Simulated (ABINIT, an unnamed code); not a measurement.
# SnS2 (P-3m1): Bethe-Salpeter spectra with ABINIT, part 2 of 2

Aim: the absorption spectrum of SnS2 (P-3m1) with electron-hole interaction, and what each part of the kernel does.

ABINIT 10.8.3 and the unnamed code; PBE and many-body steps on it, plane waves. Known limits of the many-body steps: not at the basis limit; no spin-orbit coupling; coarse k mesh; bindings not settled in the k mesh.

So far. Step 12 (Empty states on the mesh, 6×6×4 mesh, 32 bands): On this mesh the gap is 1.437 eV.

## 13. Denser, shifted k mesh (6×6×4)

This step: Bethe-Salpeter equation on PBE with a scissors shift, plane waves, norm-conserving pseudopotentials.

File run.abi:

```
acell 3*1.0 Angstrom
rprim 
  3.645599877581 0.000000028408 0.000000000000
  -1.822799963392 3.157182091815 0.000000000000
  0.000000000000 0.000000000000 5.893400000000
ntypat 2
znucl 50 16
natom 3
typat 1 2 2
xred 
  -0.000000000000 0.000000000000 0.000000000000
  0.333333333333 0.666666666667 0.252241545298
  0.666666666667 0.333333333333 0.747758454702
pp_dirpath "pseudos"
pseudos "Sn.upf, S.upf"
ecut 38
ngkpt 6 6 4
nshiftk 1
shiftk 0.11 0.21 0.31
kptopt 3
chksymbreak 0
istwfk *1
occopt 1
irdwfk 1
optdriver 99
bs_calctype 1
mbpt_sciss 0.879 eV
bs_loband 12
nband 21
bs_exchange_term 1
bs_coulomb_term 21
bs_coupling 0
bs_algorithm 2
bs_freq_mesh 0 9 0.05 eV
zcut 0.15 eV
ecuteps 3
ecutwfn 19
inclvkb 2
mdf_epsinf 7.67
irdden 1
bs_haydock_niter 300
bs_haydock_tol -0.02 0
indata_prefix "in"
outdata_prefix "out"
tmpdata_prefix "tmp"
```

Started as:

```bash
> OMP_NUM_THREADS=1 mpirun -n 8 abinit run.abi > log
```

This step gave:

```
direct gap of the transition levels : 2.804 eV
transitions in the window           : 3456
Coulomb term of one mesh cell       : 0.2494 eV
```

The ε₂ has structure finer than the step of the table below, so its rows give means over 0.5 eV, whole bins alone (the curve runs from 0 to 9 eV). Peaks (eV: height): BSE 4.35: 12.9, 5.40: 10.8; no electron-hole interaction 5.05: 11.3, 6.35: 13.5; Kohn-Sham, no shift 4.15: 11.2, 5.45: 13.5.

Mean over the three Cartesian directions of q; broadening 0.15 eV; transition window only. Limits: finite bands, cutoff and mesh; no spin-orbit coupling; exciton not shown settled in the k mesh. ε₂ against photon energy; means over each step:

| photon energy (eV) | BSE | no electron-hole interaction | Kohn-Sham, no shift |
| --- | --- | --- | --- |
| 0.5 | 0.0452 | 0.0351 | 0.0718 |
| 1.0 | 0.101 | 0.0766 | 0.174 |
| 1.5 | 0.189 | 0.135 | 0.423 |
| 2.0 | 0.392 | 0.243 | 1.84 |
| 2.5 | 1.54 | 0.608 | 4.16 |
| 3.0 | 4.35 | 2.46 | 5.49 |
| 3.5 | 6.28 | 4.70 | 6.30 |
| 4.0 | 8.16 | 5.39 | 10.2 |
| 4.5 | 12.1 | 7.26 | 9.70 |
| 5.0 | 8.66 | 10.5 | 11.7 |
| 5.5 | 9.84 | 9.81 | 13.0 |
| 6.0 | 7.76 | 12.2 | 11.4 |
| 6.5 | 6.43 | 12.8 | 9.96 |
| 7.0 | 5.53 | 11.3 | 6.38 |
| 7.5 | 4.34 | 8.95 | 3.74 |
| 8.0 | 3.16 | 5.76 | 2.42 |
| 8.5 | 2.32 | 3.27 | 2.35 |

## 14. Negative scissors

Edit run.abi of step 13 so:

```diff
@@ -16,6 +16,6 @@
 ecut 38
-ngkpt 6 6 4
+ngkpt 3 3 2
 nshiftk 1
-shiftk 0.11 0.21 0.31
-kptopt 3
+shiftk 0 0 0
+kptopt 1
 chksymbreak 0
@@ -26,18 +26,15 @@
 bs_calctype 1
-mbpt_sciss 0.879 eV
-bs_loband 12
-nband 21
+mbpt_sciss -3.0 eV
+bs_loband 13
+nband 19
 bs_exchange_term 1
-bs_coulomb_term 21
+bs_coulomb_term 11
 bs_coupling 0
-bs_algorithm 2
-bs_freq_mesh 0 9 0.05 eV
+bs_algorithm 1
+bs_freq_mesh 0 2 0.05 eV
 zcut 0.15 eV
-ecuteps 3
+ecuteps 4
 ecutwfn 19
 inclvkb 2
-mdf_epsinf 7.67
-irdden 1
-bs_haydock_niter 300
-bs_haydock_tol -0.02 0
+irdscr 1
 indata_prefix "in"
```

The run stopped with an error.

The program's words: __libc_start_call_main #13  0x89e8e4a7337 in __libc_start_main@GLIBC_2.2.5 signal 11 (Segmentation fault).

The fault put into this input: negative scissors.

## 15. The runs together

```
                           run   mesh  transitions  broadening (eV)  direct gap (eV)  lowest state (eV)  binding (eV)  mesh cell's term (eV)  tallest peak (eV)  height
                      excitons  3×3×2          540             0.15            2.804              2.567         0.237                  0.336               4.30    41.7
    triplet (no exchange term)  3×3×2          180             0.15            2.804              2.458         0.347                  0.336                  -       -
           beyond Tamm-Dancoff  3×3×2          180             0.15            2.804              2.560         0.244                  0.336               4.30    38.9
               model screening  3×3×2          540             0.15            2.804                  -             -                  0.499               4.20    39.4
denser, shifted k mesh (6×6×4)  6×6×4         3456             0.15            2.804                  -             -                  0.249               4.35    12.9
denser, shifted k mesh (6×6×4)  6×6×4         3456             0.15            2.804                  -             -                  0.249               4.35    12.9
```

## 16. Summary of results

| Property | Result |
| --- | --- |
| excitons | lowest state 2.567 eV (not settled in the k mesh) |
| triplet (no exchange term) | lowest state 2.458 eV (not settled in the k mesh) |
| beyond Tamm-Dancoff | lowest state 2.560 eV (not settled in the k mesh) |
| model screening | tallest peak 4.2 eV |
| denser, shifted k mesh (6×6×4) | tallest peak 4.3 eV |
| denser, shifted k mesh (6×6×4) | tallest peak 4.3 eV |

In words: On the 3×3×2 mesh the lowest exciton lies at 2.567 eV, 0.237 eV below the direct gap; one cell of the mesh carries a screened Coulomb term of 0.34 eV by a cubic estimate, rough for this lattice, so this binding is not shown settled. Triplet (no exchange term), against «excitons (3×3×2)»: the lowest state moves by −0.110 eV (keys changed: bs_loband, nband, bs_exchange_term and bs_freq_mesh). Triplets are dark. Beyond Tamm-Dancoff, against «excitons (3×3×2)»: the lowest state moves by −0.007 eV (keys changed: bs_loband, nband, bs_coupling and bs_freq_mesh). Model screening, against «excitons (3×3×2)»: the tallest peak goes from 4.30 eV to 4.20 eV (keys changed: bs_coulomb_term, bs_algorithm, irdscr, mdf_epsinf, irdden, bs_haydock_niter and bs_haydock_tol). Denser, shifted k mesh (6×6×4), against «model screening (3×3×2)»: the tallest peak goes from 4.20 eV to 4.35 eV (keys changed: ngkpt, shiftk, kptopt, nband, ecuteps and the band window). Denser, shifted k mesh (6×6×4), against «denser, shifted k mesh (6×6×4)»: the tallest peak stays. For «beyond Tamm-Dancoff» the program prints the energy to 0.01 eV alone, so further digits and smaller shifts mean nothing. Lines within a few meV of each other can be one level split by numerical noise, or distinct levels. Screening is static and electronic alone, and only transitions inside the band window count. The 3×3×2 mesh is coarse for this cell, which bears on the long-range parts of exchange and screening. The many-body steps are scalar-relativistic: spin-orbit coupling is not in them.

[Paths, hosts, dates, memory and timing lines, banners, echoed tables and standing remarks are left out of the program output.]

[Logs are printed without paths, hosts, clocks, repeated set-up lines and the standing remarks that a program may print on its own settings, such as how far it seeks lower states.]

[Runs of the session that timed out or met a known fault of the program may be left out.]

[Hosts, paths, dates, database ids (printed as entryN), source tags and the programs' standing remarks are cut or masked in the printed files.]

[G0W0 gaps are taken among the corrected bands and points alone; a level outside them can change the order at an edge.]

[Where the unnamed code stands beside ABINIT at settings called matched, ABINIT's density can come from a denser mesh and the files from another edition; pairs whose starting gaps differed by over 0.03 eV were left out, so agreement reads better than it is.]
